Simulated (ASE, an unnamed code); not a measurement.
# Pmmn (COD entry) TiNCl, displaced supercell (72 atoms) in motion

How do the atoms of Pmmn (COD entry) TiNCl, displaced supercell (72 atoms) move, and what local order do they keep?

Method: Kohn-Sham DFT, PBEsol, PAW (set soft_2), plane waves, in the unnamed code.

**1. Starting point**

The cell holds 72 atoms: 24 Ti, 24 N and 24 Cl. Its edges and angles: a = 13.553 Å, b = 12.283 Å, c = 7.803 Å, α = 90.0°, β = 90.0°, γ = 90.0°. It derives from TiNCl (Pmmn, COD entry), repeated 4×3×1. Pmmn (COD entry) TiNCl (cell 3.258, 3.937, 7.803, 90, 90, 90), 4 x 3 x 1 conventional cells, biaxial (x, y) strain +4 %; every coordinate displaced by a Gaussian of 0.03 Å.

Coordinates:

```xyz
72
Lattice="13.5533 0.0000 0.0000 0.0000 12.2834 0.0000 0.0000 0.0000 7.8030" Properties=species:S:1:pos:R:3 pbc="T T T"
Ti   13.5163    2.0831    0.7991
Ti    1.7495   12.2795    6.9986
N     1.6955    1.9839    7.4112
N     0.0306   12.2786    0.3944
Cl    1.6910    2.0608    2.5474
Cl   13.5016   12.2696    5.1593
Ti   13.5434    6.1396    0.7917
Ti    1.6816    4.1013    6.9579
N     1.6957    6.0899    7.4072
N     0.0199    4.0372    0.3781
Cl    1.7299    6.1614    2.5951
Cl    0.0169    4.1167    5.2173
Ti    0.0072   10.2153    0.7972
Ti    1.7011    8.1684    7.0462
N     1.6952   10.1832    7.4461
N     0.0133    8.1533    0.4094
Cl    1.7024   10.2567    2.5470
Cl   13.5449    8.1486    5.2463
Ti    3.4108    2.0732    0.7823
Ti    5.0148   12.2359    7.0089
N     5.0604    2.0112    7.4624
N     3.3624    0.0117    0.4050
Cl    5.1341    2.0406    2.5388
Cl    3.3879   12.2696    5.2661
Ti    3.3904    6.1459    0.7919
Ti    5.1389    4.0689    6.9887
N     5.0865    6.0864    7.3401
N     3.3197    4.1309    0.3429
Cl    5.1124    6.1094    2.5535
Cl    3.3576    4.1011    5.2035
Ti    3.3666   10.2835    0.7835
Ti    5.0567    8.1567    6.9876
N     5.0745   10.2843    7.4143
N     3.4097    8.2089    0.3915
Cl    5.0945   10.2736    2.6364
Cl    3.3459    8.2079    5.1914
Ti    6.7186    2.0203    0.7665
Ti    8.4728   12.2683    7.0516
N     8.4712    2.0817    7.4260
N     6.7738   12.2046    0.4159
Cl    8.5379    2.1175    2.5730
Cl    6.7704   12.2681    5.3005
Ti    6.7760    6.1874    0.7414
Ti    8.5093    4.0828    7.0479
N     8.4712    6.1184    7.4217
N     6.8405    4.1113    0.3969
Cl    8.4869    6.1131    2.5827
Cl    6.7563    4.1124    5.2127
Ti    6.7857   10.2562    0.7723
Ti    8.4827    8.2024    6.9904
N     8.4505   10.2249    7.4029
N     6.7952    8.1395    0.3649
Cl    8.5505   10.2733    2.5712
Cl    6.7643    8.1673    5.1920
Ti   10.1578    2.0872    0.7764
Ti   11.8865    0.0007    7.0215
N    11.8571    2.0031    7.4762
N    10.1285    0.0263    0.3616
Cl   11.8456    2.0526    2.5689
Cl   10.1400   12.2370    5.2437
Ti   10.1210    6.1566    0.7462
Ti   11.8811    4.0822    7.0968
N    11.8193    6.1705    7.4182
N    10.1202    4.0924    0.3873
Cl   11.8453    6.1395    2.5904
Cl   10.1419    4.0659    5.1939
Ti   10.1849   10.2578    0.7929
Ti   11.8655    8.1574    7.0626
N    11.8670   10.2080    7.3866
N    10.1377    8.2171    0.3688
Cl   11.8423   10.1687    2.5881
Cl   10.1662    8.1684    5.2370
```

Before any run, some limits are plain. Sampling is at Γ alone, for a cell whose shortest periodic width is 8 Å.

**2. Single point at the start**

The forces at the start show how far the geometry lies from a minimum of this functional.

Contents of input.yaml:

```yaml
crystal:
  lattice:
    - [13.55328, 0.0, 0.0]
    - [0.0, 12.28344, 0.0]
    - [0.0, 0.0, 7.803]
  atoms:
    - { symbol: Ti, position: [0.99727, 0.16959, 0.10241] }
    - { symbol: Ti, position: [0.12908, 0.99968, 0.89691] }
    - { symbol: "N", position: [0.1251, 0.16151, 0.94979] }
    - { symbol: "N", position: [0.00226, 0.99961, 0.05054] }
    [... 62 atom lines left out ...]
    - { symbol: Ti, position: [0.75147, 0.83509, 0.10162] }
    - { symbol: Ti, position: [0.87547, 0.6641, 0.90511] }
    - { symbol: "N", position: [0.87558, 0.83104, 0.94663] }
    - { symbol: "N", position: [0.74799, 0.66896, 0.04727] }
    - { symbol: Cl, position: [0.87376, 0.82784, 0.33168] }
    - { symbol: Cl, position: [0.75009, 0.66499, 0.67115] }
kpoints:
  mp_grid: { grid: [1, 1, 1] }
hamiltonian:
  xc: pbesol
scf:
  occupations: { method: fixed }
output:
  forces: true
```

On the command line:

```bash
$ dft run input.yaml --threads 4 --pin off --max-ram 8192MiB --backend cpu --events-out ev --progress --plain --runs-dir out
```

Numbers of over 12 decimals in the logs are rounded to 6 here.

What it wrote:

```text
Engine: dft, aarch64-unknown-linux-gnu
Pseudopotentials: kind: paw
Pseudopotential: Ti, paw, valence charge 12, recommended cutoff 420 eV (normal), Ti.paw
Pseudopotential: N, paw, valence charge 5, recommended cutoff 420 eV (normal), N.paw
Pseudopotential: Cl, paw, valence charge 7, recommended cutoff 420 eV (normal), Cl.paw
[... 3 lines on functional and potentials left out ...]
Crystal: 72 atoms, lattice volume = 1299.050 Å³
Basis set: ecut = 420 eV, 25399 PW (Γ), exchange–correlation on 192×180×108 points (8 copies of the dense FFT grid, shifted against one another)
Bands: 360, of which v1, the nominal top of the filled ones, is band 288 counted from 1 (287 counted from 0)
Symmetry: 1 space group operations
Space group: P1 (ITA 1), of the structure as read, at distance tolerance 1.1e-4 Å
k-points: 1
[... 10 lines on functional and potentials left out ...]
Initial density: superposition of atomic densities (neutral atoms: chi_scale 0, normalization atom), corrected by the library's trained network
Initial wavefunctions: pseudopotential atomic-orbital guess
Functional: x = pbesol(κ = 0.804, μ = 0.123457), c = pbesol(β = 0.046)
SCF iter   1: F=—  HF=-94028.181001 eV  |F-HF|=—  |Δ(HF+E_count)|=         —  Δρ=8.25e-3  dr2=9.75e-1  ethr=1.77e-3  ⟨swp⟩=3.0  Hψ=1095  notcnv=0  defer=69
preconditioner: auto → Resta (q_TF=auto, 2.382 Å⁻¹)  ε∞=8.1  [insulator: Δε(μ)=0.461 eV  Ē_g=7.592 eV  n_scr=286 (ndim 8)  ℏωp=20.2 eV  f_vac=0.126  ε∞_Penn≈8.1]
SCF iter   2: F=—  HF=-94028.030445 eV  |F-HF|=—  |Δ(HF+E_count)|=   1.51e-1  Δρ=4.92e-3  dr2=3.46e-1  ethr=1.69e-4  ⟨swp⟩=2.0  Hψ=557  notcnv=0  defer=67
SCF iter   3: F=—  HF=-94027.981314 eV  |F-HF|=—  |Δ(HF+E_count)|=   4.91e-2  Δρ=2.10e-3  dr2=6.67e-2  ethr=6.01e-5  ⟨swp⟩=3.0  Hψ=444  notcnv=0  defer=70
SCF iter   4: F=—  HF=-94027.972752 eV  |F-HF|=—  |Δ(HF+E_count)|=   8.56e-3  Δρ=7.35e-4  dr2=8.46e-3  ethr=1.16e-5  ⟨swp⟩=2.0  Hψ=439  notcnv=0  defer=70
SCF iter   5: F=—  HF=-94027.972823 eV  |F-HF|=—  |Δ(HF+E_count)|=   7.06e-5  Δρ=4.01e-4  dr2=3.45e-3  ethr=1.47e-6  ⟨swp⟩=4.0  Hψ=559  notcnv=0  defer=70
SCF iter   6: F=—  HF=-94027.972567 eV  |F-HF|=—  |Δ(HF+E_count)|=   2.55e-4  Δρ=9.25e-5  dr2=2.26e-4  ethr=6.00e-7  ⟨swp⟩=3.0  Hψ=440  notcnv=0  defer=70
SCF iter   7: F=—  HF=-94027.972636 eV  |F-HF|=—  |Δ(HF+E_count)|=   6.88e-5  Δρ=5.80e-5  dr2=6.67e-5  ethr=3.92e-8  ⟨swp⟩=2.0  Hψ=444  notcnv=0  defer=67
SCF iter   8: F=—  HF=-94027.974382 eV  |F-HF|=—  |Δ(HF+E_count)|=   1.75e-3  Δρ=4.21e-5  dr2=3.34e-5  ethr=1.16e-8  ⟨swp⟩=2.0  Hψ=528  notcnv=0  defer=68
SCF iter   9: F=—  HF=-94027.974382 eV  |F-HF|=—  |Δ(HF+E_count)|=   2.30e-7  Δρ=1.59e-5  dr2=4.92e-6  ethr=5.81e-9  ⟨swp⟩=2.0  Hψ=443  notcnv=0  defer=68
SCF iter  10: F=—  HF=-94027.974383 eV  |F-HF|=—  |Δ(HF+E_count)|=   9.53e-7  Δρ=7.81e-6  dr2=1.10e-6  ethr=8.54e-10  ⟨swp⟩=2.0  Hψ=446  notcnv=0  defer=68
SCF iter  11: F=—  HF=-94027.974384 eV  |F-HF|=—  |Δ(HF+E_count)|=   8.01e-7  Δρ=6.39e-6  dr2=7.27e-7  ethr=1.91e-10  ⟨swp⟩=2.0  Hψ=461  notcnv=0  defer=68
SCF iter  12: F=—  HF=-94027.974384 eV  |F-HF|=—  |Δ(HF+E_count)|=   8.17e-8  Δρ=2.81e-6  dr2=1.30e-7  ethr=1.26e-10  ⟨swp⟩=2.0  Hψ=457  notcnv=0  defer=68
SCF iter  13: F=-94027.974384 eV  HF=-94027.974384 eV  |F-HF|=1.01e-8  |Δ(HF+E_count)|=   5.08e-8  Δρ=1.28e-6  dr2=3.39e-8  ethr=1.74e-11  ⟨swp⟩=4.0  Hψ=1082  notcnv=0
SCF 1 converged in 13 iterations: F = -94027.974384 eV  dr2 = 3.39e-8
  greatest PAW one-centre occupation: 0.999 electrons in one spin orbital (limit 2), on the Ti atom at site 7 (counted from 0), in its partial waves of l = 0
SCF converged after 13 iterations
Free energy (F): -94027.974384 eV
Harris-Foulkes:  -94027.974384 eV  (|F-HF|=1.01e-8)
Internal energy: -94027.974384 eV  (E = F + TS)
E sigma→0 (E₀):  -94027.974384 eV
Fermi energy:    5.560689 eV
--- Per-component energies (eV) ---
  E_band       = -6531.136716
  E_kinetic    = 13390.219248
  E_local      = -58828.621533  (includes V_loc(G=0)·N_el)
  E_nonlocal   = 1921.283624
  E_hartree    = 24501.038845
  E_xc         = -6273.126340
  E_vxc        = -7626.826670  (∫ρ·V_xc dr)
  E_paw        = -42816.299495  (= ΣΔE_a)
  E_vpaw       = -4389.260886  (= ΣTr[D̂ρ^β])
  E_aug_tail   = 0.007161  (compensation charges beyond the density's cutoff)
  E_ewald      = -25928.377860
  E_core_change = 5.901966  (= ΣΔE_core)
  E_smearing   = -0.000000  (= −TS)
  E_closure    = 0.000000  (closes the sum)
  Σ components = -94027.974384   (vs F -94027.974384, Δ=0.00e0)
--- Forces (eV/Å), atoms counted from 1 ---
  atom   1  Ti     0.61635658    -0.86814008    -1.36076413
  atom   2  Ti    -1.05836439     0.65524585     1.88048846
  atom   3  N      0.19282400     0.38393283     0.20416045
  atom   4  N     -0.42627617    -0.47713279    -0.65001069
  atom   5  Cl     0.12413652     0.02526244     0.14382934
  atom   6  Cl     0.12667912    -0.00023740     0.58000006
  atom   7  Ti     0.15414443     0.29682197    -1.20390740
  atom   8  Ti     0.55166575    -0.12572951     1.78170299
  atom   9  N     -0.31786662     0.62771591     0.54413310
  atom  10  N     -0.67923712     0.67468825    -0.32540553
  atom  11  Cl    -0.11706978    -0.02938793    -0.30478475
  atom  12  Cl    -0.35843672    -0.03961688     0.16780891
  atom  13  Ti    -0.12422033     0.49015138    -1.71526914
  atom  14  Ti     0.09034451     0.07251390     1.05084994
[...]
atom  71  Cl     0.14377690     0.05922350    -0.21690709
  atom  72  Cl     0.03588512    -0.00910547     0.04734069
  max |Σ_I F_I| component: 2.15e-5 eV/Å
```

It took 13 s on 4 threads of Arm Neoverse V2, shared host; peak memory 1.5 GiB.

The run gave:

| Item | Value |
| --- | --- |
| free energy | -94027.9744 eV |
| free energy per atom | -1305.9441 eV/atom |
| SCF cycles | 13 |
| r.m.s. force component | 0.5751 eV/Å |
| longest force | 2.255 eV/Å |
| Fermi energy | 5.561 eV |

The r.m.s. force component of 0.58 eV/Å sets the starting point.

Length of the force by element:

```csv
element,coordination,atoms,mean length of the force (eV/Å),spread,least,most
Cl,all,24,0.325,0.152,0.0601,0.629
N,all,24,0.783,0.276,0.322,1.52
Ti,all,24,1.41,0.416,0.464,2.26
```

**3. Dynamics at 400 K**

A Nosé–Hoover thermostat steers the temperature while disturbing the dynamics little. The time step is 1.0 fs.

input.yaml: that of step 2 with these lines changed.

```diff
@@ -15 +15,8 @@
   forces: true
+md:
+  timestep: 1.0
+  n_steps: 250
+  ensemble: nvt_nose_hoover
+  temperature: 400
+  initial_velocities: maxwell_boltzmann
+  seed: 9710
```

What it wrote:

```text
Warning: md: disabling space-group detection — thermal motion breaks the input geometry's symmetry, so no spatial operation reduces the k-mesh or symmetrises the density; time reversal is kept, so that k and −k are solved as one point where they differ and the mesh holds both, and exact exchange and, on two spinor components, a DFT+U term hold to it where the run has them: [...]
[...]
Crystal: 72 atoms, lattice volume = 1299.050 Å³
Basis set: ecut = 420 eV, 25399 PW (Γ), exchange–correlation on 192×180×108 points (8 copies of the dense FFT grid, shifted against one another)
Bands: 360, of which v1, the nominal top of the filled ones, is band 288 counted from 1 (287 counted from 0)
Symmetry: 1 space group operations
k-points: 1
[...]
SCF iter   1: F=—  HF=-94028.180998 eV  |F-HF|=—  |Δ(HF+E_count)|=         —  Δρ=8.25e-3  dr2=9.75e-1  ethr=1.77e-3  ⟨swp⟩=3.0  Hψ=1095  notcnv=0  defer=69
[...]
SCF iter  13: F=-94027.974384 eV  HF=-94027.974384 eV  |F-HF|=1.02e-8  |Δ(HF+E_count)|=   5.09e-8  Δρ=1.28e-6  dr2=3.39e-8  ethr=1.25e-11  ⟨swp⟩=4.0  Hψ=1082  notcnv=0
SCF 1 converged in 13 iterations: F = -94027.974384 eV  dr2 = 3.39e-8
[...]
md step     0: t =     0.00 fs  T =   400.0 K  F+E_penalty+E_count = -94027.97438392 eV  E_kin = 3.670984 eV  conserved = -94024.30339995 eV  (13 SCF iters)
[...]
md step     1: t =     1.00 fs  T =   401.6 K  F+E_penalty+E_count = -94027.98908128 eV  E_kin = 3.685683 eV  conserved = -94024.30339749 eV  (11 SCF iters)
[...]
md step     2: t =     2.00 fs  T =   401.9 K  F+E_penalty+E_count = -94027.99136349 eV  E_kin = 3.687994 eV  conserved = -94024.30336572 eV  (11 SCF iters)
md step     3: t =     3.00 fs  T =   400.8 K  F+E_penalty+E_count = -94027.98188156 eV  E_kin = 3.678568 eV  conserved = -94024.30330431 eV  (11 SCF iters)
md step     4: t =     4.00 fs  T =   398.6 K  F+E_penalty+E_count = -94027.96179381 eV  E_kin = 3.658564 eV  conserved = -94024.30321337 eV  (11 SCF iters)
md step     5: t =     5.00 fs  T =   395.5 K  F+E_penalty+E_count = -94027.93275544 eV  E_kin = 3.629640 eV  conserved = -94024.30309435 eV  (3 SCF iters)
md step     6: t =     6.00 fs  T =   391.6 K  F+E_penalty+E_count = -94027.89689089 eV  E_kin = 3.593923 eV  conserved = -94024.30294985 eV  (4 SCF iters)
md step     7: t =     7.00 fs  T =   387.2 K  F+E_penalty+E_count = -94027.85673929 eV  E_kin = 3.553954 eV  conserved = -94024.30278610 eV  (3 SCF iters)
md step     8: t =     8.00 fs  T =   382.7 K  F+E_penalty+E_count = -94027.81516648 eV  E_kin = 3.512598 eV  conserved = -94024.30261015 eV  (3 SCF iters)
md step     9: t =     9.00 fs  T =   378.4 K  F+E_penalty+E_count = -94027.77523425 eV  E_kin = 3.472917 eV  conserved = -94024.30242970 eV  (2 SCF iters)
md step    10: t =    10.00 fs  T =   374.6 K  F+E_penalty+E_count = -94027.74002386 eV  E_kin = 3.437984 eV  conserved = -94024.30225994 eV  (10 SCF iters)
md step    11: t =    11.00 fs  T =   371.6 K  F+E_penalty+E_count = -94027.71241976 eV  E_kin = 3.410673 eV  conserved = -94024.30211666 eV  (5 SCF iters)
md step    12: t =    12.00 fs  T =   369.8 K  F+E_penalty+E_count = -94027.69486270 eV  E_kin = 3.393414 eV  conserved = -94024.30201531 eV  (3 SCF iters)
md step    13: t =    13.00 fs  T =   369.2 K  F+E_penalty+E_count = -94027.68909923 eV  E_kin = 3.387941 eV  conserved = -94024.30197268 eV  (4 SCF iters)
md step    14: t =    14.00 fs  T =   369.9 K  F+E_penalty+E_count = -94027.69595504 eV  E_kin = 3.395071 eV  conserved = -94024.30199897 eV  (4 SCF iters)
md step    15: t =    15.00 fs  T =   372.1 K  F+E_penalty+E_count = -94027.71516917 eV  E_kin = 3.414538 eV  conserved = -94024.30209887 eV  (3 SCF iters)
md step    16: t =    16.00 fs  T =   375.4 K  F+E_penalty+E_count = -94027.74531691 eV  E_kin = 3.444917 eV  conserved = -94024.30227048 eV  (4 SCF iters)
md step    17: t =    17.00 fs  T =   379.6 K  F+E_penalty+E_count = -94027.78384637 eV  E_kin = 3.483662 eV  conserved = -94024.30250529 eV  (3 SCF iters)
md step    18: t =    18.00 fs  T =   384.3 K  F+E_penalty+E_count = -94027.82723260 eV  E_kin = 3.527261 eV  conserved = -94024.30278553 eV  (4 SCF iters)
md step    19: t =    19.00 fs  T =   389.2 K  F+E_penalty+E_count = -94027.87123873 eV  E_kin = 3.571492 eV  conserved = -94024.30308843 eV  (3 SCF iters)
md step    20: t =    20.00 fs  T =   393.5 K  F+E_penalty+E_count = -94027.91126105 eV  E_kin = 3.611765 eV  conserved = -94024.30339121 eV  (10 SCF iters)
md step    21: t =    21.00 fs  T =   397.0 K  F+E_penalty+E_count = -94027.94272195 eV  E_kin = 3.643523 eV  conserved = -94024.30366731 eV  (5 SCF iters)
md step    22: t =    22.00 fs  T =   399.1 K  F+E_penalty+E_count = -94027.96147134 eV  E_kin = 3.662630 eV  conserved = -94024.30389364 eV  (3 SCF iters)
md step    23: t =    23.00 fs  T =   399.4 K  F+E_penalty+E_count = -94027.96415928 eV  E_kin = 3.665751 eV  conserved = -94024.30404967 eV  (4 SCF iters)
[...]
md step   243: t =   243.00 fs  T =   380.8 K  F+E_penalty+E_count = -94026.65993704 eV  E_kin = 3.494474 eV  conserved = -94024.30254677 eV  (4 SCF iters)
md step   244: t =   244.00 fs  T =   381.0 K  F+E_penalty+E_count = -94026.66052495 eV  E_kin = 3.496695 eV  conserved = -94024.30251300 eV  (4 SCF iters)
md step   245: t =   245.00 fs  T =   381.1 K  F+E_penalty+E_count = -94026.65953020 eV  E_kin = 3.497413 eV  conserved = -94024.30242698 eV  (4 SCF iters)
md step   246: t =   246.00 fs  T =   381.1 K  F+E_penalty+E_count = -94026.65827332 eV  E_kin = 3.497941 eV  conserved = -94024.30229586 eV  (4 SCF iters)
md step   247: t =   247.00 fs  T =   381.4 K  F+E_penalty+E_count = -94026.65871258 eV  E_kin = 3.500219 eV  conserved = -94024.30213824 eV  (3 SCF iters)
md step   248: t =   248.00 fs  T =   382.1 K  F+E_penalty+E_count = -94026.66315669 eV  E_kin = 3.506530 eV  conserved = -94024.30197988 eV  (5 SCF iters)
md step   249: t =   249.00 fs  T =   383.5 K  F+E_penalty+E_count = -94026.67388335 eV  E_kin = 3.519128 eV  conserved = -94024.30184821 eV  (3 SCF iters)
[...]
md step   250: t =   250.00 fs  T =   385.7 K  F+E_penalty+E_count = -94026.69273839 eV  E_kin = 3.539836 eV  conserved = -94024.30176576 eV  (10 SCF iters)
SCF converged after 10 iterations
Free energy (F): -94026.692738 eV
[...]
Internal energy: -94026.692738 eV  (E = F + TS)
E sigma→0 (E₀):  -94026.692738 eV
Fermi energy:    4.733486 eV
[...]
--- Forces (eV/Å), atoms counted from 1 ---
  atom   1  Ti    -0.15287417     0.79083244     0.10797268
  atom   2  Ti     0.93441293    -0.47426038    -0.59642991
  atom   3  N      0.81849720    -0.62400419     0.13526150
  atom   4  N      2.12891173    -0.51582980     2.44451703
  atom   5  Cl     0.11448818     0.10501032     0.74886502
  atom   6  Cl     0.00512741     0.04769931    -0.68029341
  atom   7  Ti    -0.26614900    -0.08541868     0.11749946
  atom   8  Ti    -0.18747881    -0.50664166     0.30526005
  atom   9  N     -0.77620782     0.14911589     0.19609727
  atom  10  N     -0.69021197     0.60311572     0.10098178
  atom  11  Cl    -0.95231570     0.23087849     0.77503133
  atom  12  Cl     0.18782920     0.12446628    -0.61218331
  atom  13  Ti    -0.48238045    -0.36150306    -0.64453706
  atom  14  Ti     0.87653572     0.78918775    -1.45784377
[...]
atom  71  Cl     0.08353759    -0.17173437     0.23362248
  atom  72  Cl    -0.16462914    -0.03925152    -0.16868494
  max |Σ_I F_I| component: 5.91e-5 eV/Å
--- MD trajectory: 250 steps, t = 0.0 → 250.0 fs ---
  final state: T = 385.7 K   F+E_penalty+E_count = -94026.69273839 eV   E_kin = 3.539836 eV
  conserved energy: peak-to-peak 3.165e-3 eV (4.396e-5 eV/atom) over 250.0 fs
```

Elapsed: 28 min, on 4 threads; peak memory 1.8 GiB.

The program notes that it switched symmetry off.

The trajectory, sampled:

```csv
time (fs),T (K),potential (meV/atom),conserved (meV/atom)
0.0,400,0.0,0.00
17.0,380,2.6,0.01
33.0,323,10.0,0.02
50.0,338,8.6,0.00
67.0,313,12.7,0.00
83.0,246,22.7,0.03
100.0,456,-1.6,-0.01
117.0,362,12.9,0.02
133.0,382,12.4,0.01
150.0,328,20.8,0.02
167.0,392,14.0,0.01
183.0,377,17.0,0.02
200.0,492,3.2,0.00
217.0,381,17.8,0.03
233.0,380,18.2,0.02
250.0,386,17.8,0.02
```

Mean square displacement from the first frame to the last: Ti 0.029 Å², N 0.016 Å², Cl 0.069 Å².

The mean square displacement by time lag:

```csv
time lag (fs),Cl (Å²),N (Å²),Ti (Å²)
1.0,2.2e-5,8.0e-5,1.7e-5
6.0,7.9e-4,0.00281,6.2e-4
11.0,0.00263,0.00881,0.00201
16.0,0.00547,0.0167,0.00407
21.0,0.00920,0.0246,0.00661
26.0,0.0137,0.0311,0.00943
32.0,0.0199,0.0355,0.0129
37.0,0.0255,0.0360,0.0156
42.0,0.0315,0.0341,0.0182
47.0,0.0375,0.0310,0.0204
52.0,0.0436,0.0276,0.0223
57.0,0.0495,0.0246,0.0240
63.0,0.0562,0.0224,0.0256
68.0,0.0613,0.0217,0.0268
73.0,0.0660,0.0218,0.0277
78.0,0.0702,0.0226,0.0286
83.0,0.0739,0.0236,0.0293
88.0,0.0770,0.0249,0.0300
94.0,0.0801,0.0267,0.0308
99.0,0.0822,0.0282,0.0314
104.0,0.0839,0.0298,0.0321
109.0,0.0853,0.0310,0.0326
114.0,0.0863,0.0316,0.0331
119.0,0.0870,0.0314,0.0334
125.0,0.0874,0.0299,0.0336
```

Over the second half of 250 fs the temperature averages 389 K with swings of 41 K r.m.s. The conserved energy stays within 0.044 meV/atom, peak to peak. From first frame to last Cl has the largest mean square displacement, 0.069 Å² at the end; the farthest move is 0.43 Å. The run spans 0.25 ps, too short for its means to be equilibrium values.

(Continued in part 2 of 2.)

[Logs are printed without paths, hosts, clocks, repeated set-up lines and the standing remarks that a program may print on its own settings, such as how far it seeks lower states.]

[Hosts, paths, dates, database ids (printed as entryN), source tags and the programs' standing remarks are cut or masked in the printed files.]
